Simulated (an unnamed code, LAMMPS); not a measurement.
# Site preference of a vacancy of O in amorphous ZrO2 (84 atoms)

At which site of amorphous ZrO2 (84 atoms) does a vacancy of O cost least, and what about the site decides it?

Calculated with the unnamed code; Kohn-Sham DFT, PBE, PAW (set soft_2), plane waves.

## (1) Set-up

The cell holds 84 atoms: 28 Zr and 56 O. Cell: a = 10.328 Å, b = 10.328 Å, c = 10.328 Å, α = 90.0°, β = 90.0°, γ = 90.0°. 84 atoms (28 Zr, 56 O) placed at random at 5.2 g/cm³, melted at 5000 K for 10 ps at fixed volume with the Morse and Coulomb pair potential with partial charges (Pedone, Malavasi, Menziani, Cormack and Segre, J. Phys. Chem. B 110, 11780 (2006)). Quenched from 5000 K to 300 K at 50 K/ps and fixed volume, held 5 ps, then minimised at fixed cell.

Limits known from the start: The quench rate of 50 K/ps is many orders above laboratory rates, so the cell is likely richer in defects and strain than a real sample. The network of bonds at the start is that of the classical potential that made the cell, and needn't be the one that DFT or experiment would give. Only the Γ point is sampled, in a cell whose shortest periodic width is 10 Å.

## (2) Single point at the start

The forces at the start show how far the geometry lies from a minimum of this functional.

input.yaml reads:

```yaml
crystal:
  lattice:
    - [10.3283, 0.0, 0.0]
    - [0.0, 10.3283, 0.0]
    - [0.0, 0.0, 10.3283]
  atoms:
    - { symbol: Zr, position: [0.81426, 0.61945, 0.71718] }
    - { symbol: Zr, position: [0.78476, 0.29047, 0.73788] }
    - { symbol: Zr, position: [0.4028, 0.15267, 0.77515] }
    - { symbol: Zr, position: [0.22722, 0.70992, 0.92026] }
    - { symbol: Zr, position: [0.02086, 0.47878, 0.14225] }
    - { symbol: Zr, position: [0.48086, 0.14279, 0.14664] }
    - { symbol: Zr, position: [0.73544, 0.95524, 0.28254] }
    - { symbol: Zr, position: [0.51035, 0.47443, 0.84536] }
    - { symbol: Zr, position: [0.40752, 0.94024, 0.4065] }
    - { symbol: Zr, position: [0.09534, 0.40051, 0.77889] }
    - { symbol: Zr, position: [0.02824, 0.04008, 0.85418] }
    - { symbol: Zr, position: [0.83548, 0.95499, 0.5825] }
    - { symbol: Zr, position: [0.4842, 0.60883, 0.46586] }
    - { symbol: Zr, position: [0.90242, 0.64036, 0.42335] }
    - { symbol: Zr, position: [0.16926, 0.73441, 0.60316] }
    - { symbol: Zr, position: [0.89522, 0.26988, 0.39751] }
    - { symbol: Zr, position: [0.93122, 0.80173, 0.03805] }
    - { symbol: Zr, position: [0.55472, 0.22542, 0.50478] }
    - { symbol: Zr, position: [0.68586, 0.4757, 0.16061] }
    - { symbol: Zr, position: [0.22096, 0.40227, 0.43391] }
    - { symbol: Zr, position: [0.52226, 0.80288, 0.72668] }
    - { symbol: Zr, position: [0.16131, 0.10183, 0.57457] }
    - { symbol: Zr, position: [0.84218, 0.20789, 0.09753] }
    - { symbol: Zr, position: [0.30933, 0.38713, 0.06015] }
    - { symbol: Zr, position: [0.54382, 0.74966, 0.11313] }
    - { symbol: Zr, position: [0.11548, 0.10628, 0.21315] }
    - { symbol: Zr, position: [0.66598, 0.02206, 0.89172] }
    - { symbol: Zr, position: [0.19924, 0.78402, 0.2323] }
    - { symbol: O, position: [0.21721, 0.45663, 0.23043] }
    - { symbol: O, position: [0.83461, 0.83764, 0.41453] }
    - { symbol: O, position: [0.75354, 0.80764, 0.14176] }
    - { symbol: O, position: [0.36079, 0.73792, 0.34169] }
    - { symbol: O, position: [0.69954, 0.46828, 0.79234] }
    - { symbol: O, position: [0.53941, 0.90546, 0.24704] }
    - { symbol: O, position: [0.88392, 0.66965, 0.89912] }
    - { symbol: O, position: [0.44425, 0.39795, 0.45003] }
    - { symbol: O, position: [0.9814, 0.22982, 0.79386] }
    - { symbol: O, position: [0.31784, 0.78814, 0.75468] }
    - { symbol: O, position: [0.3642, 0.32906, 0.8686] }
    - { symbol: O, position: [0.55329, 0.27481, 0.70582] }
    - { symbol: O, position: [0.00242, 0.29216, 0.21866] }
    - { symbol: O, position: [0.48165, 0.09956, 0.95486] }
    - { symbol: O, position: [0.09616, 0.86125, 0.92431] }
    - { symbol: O, position: [0.67713, 0.08012, 0.12501] }
    - { symbol: O, position: [0.5949, 0.57699, 0.0128] }
    - { symbol: O, position: [0.08818, 0.70832, 0.38045] }
    - { symbol: O, position: [0.15131, 0.59596, 0.77002] }
    - { symbol: O, position: [0.52877, 0.00047, 0.73672] }
    - { symbol: O, position: [0.685, 0.04302, 0.46212] }
    - { symbol: O, position: [0.23285, 0.91419, 0.51887] }
    - { symbol: O, position: [0.84883, 0.40722, 0.05495] }
    - { symbol: O, position: [0.85359, 0.96162, 0.9393] }
    - { symbol: O, position: [0.33809, 0.77658, 0.07899] }
    - { symbol: O, position: [0.92045, 0.4463, 0.69677] }
    - { symbol: O, position: [0.73386, 0.21534, 0.92458] }
    - { symbol: O, position: [0.02071, 0.94971, 0.67348] }
    - { symbol: O, position: [0.18253, 0.31646, 0.61799] }
    - { symbol: O, position: [0.2649, 0.975, 0.2646] }
    - { symbol: O, position: [0.27662, 0.57737, 0.52413] }
    - { symbol: O, position: [0.0404, 0.90228, 0.18037] }
    - { symbol: O, position: [0.50278, 0.60408, 0.69036] }
    - { symbol: O, position: [0.17065, 0.20172, 0.39054] }
    - { symbol: O, position: [0.35244, 0.5549, 0.95337] }
    - { symbol: O, position: [0.77497, 0.08333, 0.72286] }
    - { symbol: O, position: [0.57336, 0.83686, 0.927] }
    - { symbol: O, position: [0.28417, 0.19968, 0.12726] }
    - { symbol: O, position: [0.96791, 0.69677, 0.60561] }
    - { symbol: O, position: [0.2107, 0.09642, 0.7765] }
    - { symbol: O, position: [0.12402, 0.41365, 0.97906] }
    - { symbol: O, position: [0.73158, 0.59329, 0.52133] }
    - { symbol: O, position: [0.50408, 0.8088, 0.52664] }
    - { symbol: O, position: [0.57412, 0.60469, 0.27059] }
    - { symbol: O, position: [0.88483, 0.09385, 0.26935] }
    - { symbol: O, position: [0.09296, 0.66463, 0.09187] }
    - { symbol: O, position: [0.72895, 0.8088, 0.69667] }
    - { symbol: O, position: [0.00727, 0.44407, 0.42354] }
    - { symbol: O, position: [0.96334, 0.12239, 0.51576] }
    - { symbol: O, position: [0.47996, 0.13214, 0.34236] }
    - { symbol: O, position: [0.86377, 0.56944, 0.23922] }
    - { symbol: O, position: [0.74352, 0.31139, 0.2628] }
    - { symbol: O, position: [0.37636, 0.12751, 0.57114] }
    - { symbol: O, position: [0.74689, 0.29182, 0.53352] }
    - { symbol: O, position: [0.02083, 0.12709, 0.03518] }
    - { symbol: O, position: [0.50624, 0.347, 0.1144] }
kpoints:
  mp_grid: { grid: [1, 1, 1] }
hamiltonian:
  xc: pbe
scf:
  occupations: { method: fermi_dirac, width: 0.025 }
output:
  forces: true
```

Command:

```sh
> dft run input.yaml --threads 4 --pin off --max-ram 8192MiB --backend cpu --events-out ev --progress --plain --runs-dir out
```

Numbers of over 12 decimals in the logs are rounded to 6 here.

Log:

```text
[...]
Pseudopotentials: kind: paw
Pseudopotential: Zr, paw, valence charge 12, recommended cutoff 420 eV (normal), Zr.paw
Pseudopotential: O, paw, valence charge 6, recommended cutoff 420 eV (normal), O.paw
[... 5 lines on functional and potentials left out ...]
Crystal: 84 atoms, lattice volume = 1101.759 Å³
Basis set: ecut = 420 eV, 21559 PW (Γ), exchange–correlation on 144×144×144 points (8 copies of the dense FFT grid, shifted against one another)
Bands: 420, of which v1, the nominal top of the filled ones, is band 336 counted from 1 (335 counted from 0)
Symmetry: 1 space group operations
Space group: P1 (ITA 1), of the structure as read, at distance tolerance 1.0e-4 Å
k-points: 1
[... 5 lines on functional and potentials left out ...]
Initial density: superposition of atomic densities (neutral atoms: chi_scale 0, normalization atom), corrected by the library's trained network
Initial wavefunctions: pseudopotential atomic-orbital guess
[...]
SCF iter   1: F=—  HF=-149057.379564 eV  |F-HF|=—  |Δ(HF+E_count)|=         —  Δρ=4.22e-3  dr2=1.54e-1  ethr=1.77e-3  ⟨swp⟩=4.0  Hψ=1532  notcnv=0  defer=46
preconditioner: auto → Resta (q_TF=auto, 2.512 Å⁻¹)  ε∞=4.0  [insulator: Δε(μ)=3.232 eV  Ē_g=16.081 eV  σ=0.025 eV  W_gap=1.00  n_scr=304 (ndim 8)  ℏωp=27.8 eV  f_vac=0.045  D(μ)=0.00/eV (n_scr^D=0)  ε∞_Penn≈4.0]
SCF iter   2: F=—  HF=-149057.360855 eV  |F-HF|=—  |Δ(HF+E_count)|=   1.87e-2  Δρ=2.25e-3  dr2=2.61e-2  ethr=2.29e-5  ⟨swp⟩=2.0  Hψ=828  notcnv=0  defer=74
SCF iter   3: F=—  HF=-149057.362940 eV  |F-HF|=—  |Δ(HF+E_count)|=   2.09e-3  Δρ=1.02e-3  dr2=7.52e-3  ethr=3.88e-6  ⟨swp⟩=2.0  Hψ=523  notcnv=0  defer=43
automatic band count: iteration 3 solves 389 bands in place of 420: the levels show a gap, and the empty bands left out lie too high to hold charge; the band table lists the bands solved (type scf.n_extra_bands for more)
SCF iter   4: F=—  HF=-149057.364815 eV  |F-HF|=—  |Δ(HF+E_count)|=   1.88e-3  Δρ=2.31e-4  dr2=5.11e-4  ethr=1.12e-6  ⟨swp⟩=2.0  Hψ=518  notcnv=0  defer=43
SCF iter   5: F=—  HF=-149057.365008 eV  |F-HF|=—  |Δ(HF+E_count)|=   1.93e-4  Δρ=1.60e-4  dr2=2.66e-4  ethr=7.61e-8  ⟨swp⟩=2.0  Hψ=551  notcnv=0  defer=43
[...]
SCF iter   9: F=—  HF=-149057.367150 eV  |F-HF|=—  |Δ(HF+E_count)|=   7.87e-7  Δρ=2.95e-6  dr2=1.19e-7  ethr=1.14e-10  ⟨swp⟩=2.0  Hψ=519  notcnv=0  defer=43
SCF iter  10: F=-149057.367150 eV  HF=-149057.367150 eV  |F-HF|=3.70e-8  |Δ(HF+E_count)|=   1.07e-7  Δρ=2.65e-6  dr2=7.42e-8  ethr=1.49e-11  ⟨swp⟩=4.0  Hψ=1208  notcnv=0
SCF 1 converged in 10 iterations: F = -149057.367150 eV  dr2 = 7.42e-8
[...]
SCF converged after 10 iterations
Free energy (F): -149057.367150 eV
Harris-Foulkes:  -149057.367150 eV  (|F-HF|=3.70e-8)
Internal energy: -149057.367150 eV  (E = F + TS)
E sigma→0 (E₀):  -149057.367150 eV
Fermi energy:    10.580540 eV
--- Per-component energies (eV) ---
[...]
Σ components = -149057.367150   (vs F -149057.367150, Δ=0.00e0)
--- Forces (eV/Å), atoms counted from 1 ---
  atom   1  Zr    -0.10572627     0.48967614     1.10842050
  atom   2  Zr     0.67445575    -0.04975491     0.26187306
  atom   3  Zr    -0.10688795    -0.12114924     0.28955924
  atom   4  Zr     0.20217977     0.32415501    -0.57315087
[...]
atom  84  O     -0.02352627    -0.81150293     0.03579783
  max |Σ_I F_I| component: 9.24e-5 eV/Å
```

The job ended after 100 s (4 threads of Intel Xeon at 2.50GHz (Skylake/Cascade Lake), shared host; peak memory 1.6 GiB; 85 s of CPU time).

Reading the cycles: dr2 is the Hartree energy of the density residual (eV), the measure of convergence; HF is the Harris–Foulkes estimate of the energy, which meets the free energy F at convergence.

The r.m.s. force at the start is 0.36 eV/Å.

## (3) Relaxation

With the cell held, the atoms are moved downhill towards a nearby minimum.

input.yaml reads:

```yaml
crystal:
  lattice:
    - [10.3283, 0.0, 0.0]
    - [0.0, 10.3283, 0.0]
    - [0.0, 0.0, 10.3283]
  atoms:
    [... the 84 atom lines of step 2 ...]
kpoints:
  mp_grid: { grid: [1, 1, 1] }
hamiltonian:
  xc: pbe
scf:
  occupations: { method: fermi_dirac, width: 0.025 }
output:
  forces: true
relax:
  f_tol: 0.05
  max_steps: 150
```

Log:

```text
[...]
Crystal: 84 atoms, lattice volume = 1101.759 Å³
Basis set: ecut = 420 eV, 21559 PW (Γ), exchange–correlation on 144×144×144 points (8 copies of the dense FFT grid, shifted against one another)
Bands: 420, of which v1, the nominal top of the filled ones, is band 336 counted from 1 (335 counted from 0)
Symmetry: 1 space group operations
[...]
k-points: 1
[...]
SCF iter   1: F=—  HF=-149057.379564 eV  |F-HF|=—  |Δ(HF+E_count)|=         —  Δρ=4.22e-3  dr2=1.54e-1  ethr=1.77e-3  ⟨swp⟩=4.0  Hψ=1532  notcnv=0  defer=46
[...]
SCF iter   5: F=—  HF=-149057.367148 eV  |F-HF|=—  |Δ(HF+E_count)|=   2.19e-4  Δρ=1.62e-4  dr2=2.73e-4  ethr=7.77e-8  ⟨swp⟩=2.0  Hψ=551  notcnv=0  defer=74
SCF iter   6: F=-149057.367143 eV  HF=-149057.367132 eV  |F-HF|=1.10e-5  |Δ(HF+E_count)|=   1.54e-5  Δρ=4.73e-5  dr2=2.17e-5  ethr=9.30e-9  ⟨swp⟩=2.0  Hψ=1281  notcnv=0
SCF 1 converged in 6 iterations: F = -149057.367143 eV  dr2 = 2.17e-5
[...]
relax step   1: F+E_penalty+E_count = -149057.36714315 eV  Δ(F+E_penalty+E_count) = +0.000e0 eV  max|allowed force component| = 1.108e0 eV/Å  Δτ_max = 0.0000 Å  (6 SCF iters, dr2 threshold 6.25e-5 eV, accepted)
[...]
relax step   2: F+E_penalty+E_count = -149058.12148332 eV  Δ(F+E_penalty+E_count) = -7.543e-1 eV  max|allowed force component| = 1.052e0 eV/Å  Δτ_max = 0.1131 Å  (7 SCF iters, dr2 threshold 7.67e-5 eV, accepted)
[...]
relax step   3: F+E_penalty+E_count = -149058.56274918 eV  Δ(F+E_penalty+E_count) = -4.413e-1 eV  max|allowed force component| = 6.891e-1 eV/Å  Δτ_max = 0.0519 Å  (5 SCF iters, dr2 threshold 6.92e-5 eV, accepted)
relax step   4: F+E_penalty+E_count = -149059.02749296 eV  Δ(F+E_penalty+E_count) = -4.647e-1 eV  max|allowed force component| = 3.716e-1 eV/Å  Δτ_max = 0.2000 Å  (7 SCF iters, dr2 threshold 1.00e-4 eV, accepted)
relax step   5: F+E_penalty+E_count = -149059.15067986 eV  Δ(F+E_penalty+E_count) = -1.232e-1 eV  max|allowed force component| = 1.471e-1 eV/Å  Δτ_max = 0.2000 Å  (7 SCF iters, dr2 threshold 4.01e-5 eV, accepted)
relax step   6: F+E_penalty+E_count = -149059.13674532 eV  Δ(F+E_penalty+E_count) = +1.393e-2 eV  max|allowed force component| = 2.496e-1 eV/Å  Δτ_max = 0.2000 Å  (8 SCF iters, dr2 threshold 3.39e-6 eV, rejected (line search))
relax step   7: F+E_penalty+E_count = -149059.18021115 eV  Δ(F+E_penalty+E_count) = -2.953e-2 eV  max|allowed force component| = 7.087e-2 eV/Å  Δτ_max = 0.0681 Å  (9 SCF iters, accepted)
[...]
relax step   8: F+E_penalty+E_count = -149059.18304248 eV  Δ(F+E_penalty+E_count) = -2.831e-3 eV  max|allowed force component| = 3.860e-2 eV/Å  Δτ_max = 0.0181 Å  (8 SCF iters, accepted)
SCF converged after 8 iterations
Free energy (F): -149059.183042 eV
[...]
Internal energy: -149059.183042 eV  (E = F + TS)
E sigma→0 (E₀):  -149059.183042 eV
Fermi energy:    10.609661 eV
[...]
Σ components = -149059.183042   (vs F -149059.183042, Δ=0.00e0)
--- Forces (eV/Å), atoms counted from 1 ---
  atom   1  Zr     0.00886938     0.01502895     0.01063884
  atom   2  Zr    -0.02006247     0.00307330    -0.00557039
  atom   3  Zr    -0.00405194    -0.00734448     0.00392891
  atom   4  Zr     0.00404699    -0.00584196     0.02022293
[...]
atom  84  O     -0.00992836    -0.00359245     0.00682704
  max |Σ_I F_I| component: 1.65e-4 eV/Å
--- Relaxed structure (8 steps of the walk, 7 accepted, 0 SCFs on fresh bases) ---
  F+E_penalty+E_count = -149059.18304248 eV   max|allowed force component| = 3.860e-2 eV/Å
  atoms:
    - { symbol: Zr, position: [0.823250, 0.618196, 0.727364] }
    - { symbol: Zr, position: [0.801951, 0.292919, 0.742485] }
    - { symbol: Zr, position: [0.398433, 0.149750, 0.767990] }
    - { symbol: Zr, position: [0.232930, 0.704656, 0.910412] }
[...]
- { symbol: O, position: [0.503537, 0.352386, 0.110228] }
```

The job ended after 8.2 min (4 threads; peak memory 1.5 GiB; 8.9 min of CPU time).

The relaxation converged after 8 steps, 1.82 eV below its start, with a largest force component of 0.039 eV/Å.

## (4) Single point at the relaxed geometry

One more single point at the end of the walk gives the fuller output and checks the residual forces.

input.yaml reads:

```yaml
crystal:
  lattice:
    - [10.3283, 0.0, 0.0]
    - [0.0, 10.3283, 0.0]
    - [0.0, 0.0, 10.3283]
  atoms:
    - { symbol: Zr, position: [0.82325, 0.6182, 0.72736] }
    - { symbol: Zr, position: [0.80195, 0.29292, 0.74249] }
    - { symbol: Zr, position: [0.39843, 0.14975, 0.76799] }
    - { symbol: Zr, position: [0.23293, 0.70466, 0.91041] }
    - { symbol: Zr, position: [0.01044, 0.47862, 0.14419] }
    - { symbol: Zr, position: [0.48566, 0.16248, 0.1405] }
    [... 72 atom lines left out ...]
    - { symbol: O, position: [0.85816, 0.57175, 0.245] }
    - { symbol: O, position: [0.7312, 0.30301, 0.26689] }
    - { symbol: O, position: [0.39277, 0.11175, 0.5606] }
    - { symbol: O, position: [0.74512, 0.2997, 0.54235] }
    - { symbol: O, position: [0.02467, 0.13151, 0.03552] }
    - { symbol: O, position: [0.50354, 0.35239, 0.11023] }
kpoints:
  mp_grid: { grid: [1, 1, 1] }
hamiltonian:
  xc: pbe
scf:
  occupations: { method: fermi_dirac, width: 0.025 }
output:
  forces: true
  stress: true
  populations: true
  dos:
    method: { smearing: { sigma: 0.08 } }
    de: 0.1
    projected: { site_lists: { O: [O], Zr: [Zr] } }
  eigenvalues: true
  write_density: true
  write_potential: true
  volumetric_format: npy
```

Log:

```text
[...]
Crystal: 84 atoms, lattice volume = 1101.759 Å³
Basis set: ecut = 420 eV, 21559 PW (Γ), exchange–correlation on 144×144×144 points (8 copies of the dense FFT grid, shifted against one another)
Bands: 420, of which v1, the nominal top of the filled ones, is band 336 counted from 1 (335 counted from 0)
Symmetry: 1 space group operations
[...]
k-points: 1
[...]
SCF iter   1: F=—  HF=-149059.185837 eV  |F-HF|=—  |Δ(HF+E_count)|=         —  Δρ=4.01e-3  dr2=1.26e-1  ethr=1.77e-3  ⟨swp⟩=5.0  Hψ=1542  notcnv=0  defer=39
[...]
SCF iter   9: F=-149059.183039 eV  HF=-149059.183039 eV  |F-HF|=1.14e-7  |Δ(HF+E_count)|=   4.54e-7  Δρ=2.36e-6  dr2=9.59e-8  ethr=1.49e-11  ⟨swp⟩=13.0  Hψ=3077  notcnv=0
SCF 1 converged in 9 iterations: F = -149059.183039 eV  dr2 = 9.59e-8
[...]
SCF converged after 9 iterations
Free energy (F): -149059.183039 eV
[...]
Internal energy: -149059.183039 eV  (E = F + TS)
E sigma→0 (E₀):  -149059.183039 eV
Fermi energy:    10.609648 eV
[...]
--- Forces (eV/Å), atoms counted from 1 ---
  atom   1  Zr     0.00870763     0.01421069     0.01151458
  atom   2  Zr    -0.02073718     0.00345015    -0.00624279
  atom   3  Zr    -0.00298797    -0.00711674     0.00396140
  atom   4  Zr     0.00381947    -0.00642012     0.02078950
  atom   5  Zr    -0.00646439     0.00329548     0.00771526
  atom   6  Zr     0.00215779    -0.00121723    -0.00182273
  atom   7  Zr    -0.01013899    -0.00642625    -0.00950789
  atom   8  Zr    -0.01031967     0.00238882    -0.00833819
  atom   9  Zr     0.00333732     0.00487493    -0.00646294
  atom  10  Zr     0.01122447     0.01165923    -0.00659299
  atom  11  Zr    -0.00794755    -0.02535150     0.00434595
  atom  12  Zr     0.00471122     0.00420841     0.00476382
  atom  13  Zr     0.01042361    -0.00060542    -0.00483766
  atom  14  Zr    -0.00128161     0.00461155     0.00462304
[...]
atom  83  O      0.00243411    -0.00175481    -0.00179785
  atom  84  O     -0.01066720    -0.00473645     0.00703916
  max |Σ_I F_I| component: 3.72e-5 eV/Å
--- Stress (GPa, compression-positive) ---
       -5.041554      -1.142824       0.281629
       -1.142824      -2.422581      -0.330386
        0.281629      -0.330386      -1.635582
  P = ⅓ Tr σ = -3.0332 GPa (-30.332 kbar)
--- Band table (eV) ---
[...]
--- Löwdin populations: 84 sites ---
  site symbol       q [e]
     0     Zr     10.5168
     1     Zr     10.5339
     2     Zr     10.5629
[...]
83      O      6.6804
  spilling = 0.004352 (of n_electrons = 672.000000)
```

It took 2.1 min on 4 threads; peak memory 1.6 GiB.

Numbers from this run:

```yaml
free_energy: -149059.1830 eV
free_energy_per_atom: -1774.5141 eV/atom
scf_cycles: 9
pressure: -3.033 GPa
r_m_s_force_component: 0.00811 eV/Å
longest_force: 0.04375 eV/Å
fermi_energy: 10.61 eV
spacing_of_highest_filled_and_lowest_empty_level: 3.651 eV
spilling_of_the_projection: 0.004352
```

[end of part 1 of 3]

[Logs are printed without paths, hosts, clocks, repeated set-up lines and the standing remarks that a program may print on its own settings, such as how far it seeks lower states.]

[Hosts, paths, dates, database ids (printed as entryN), source tags and the programs' standing remarks are cut or masked in the printed files.]
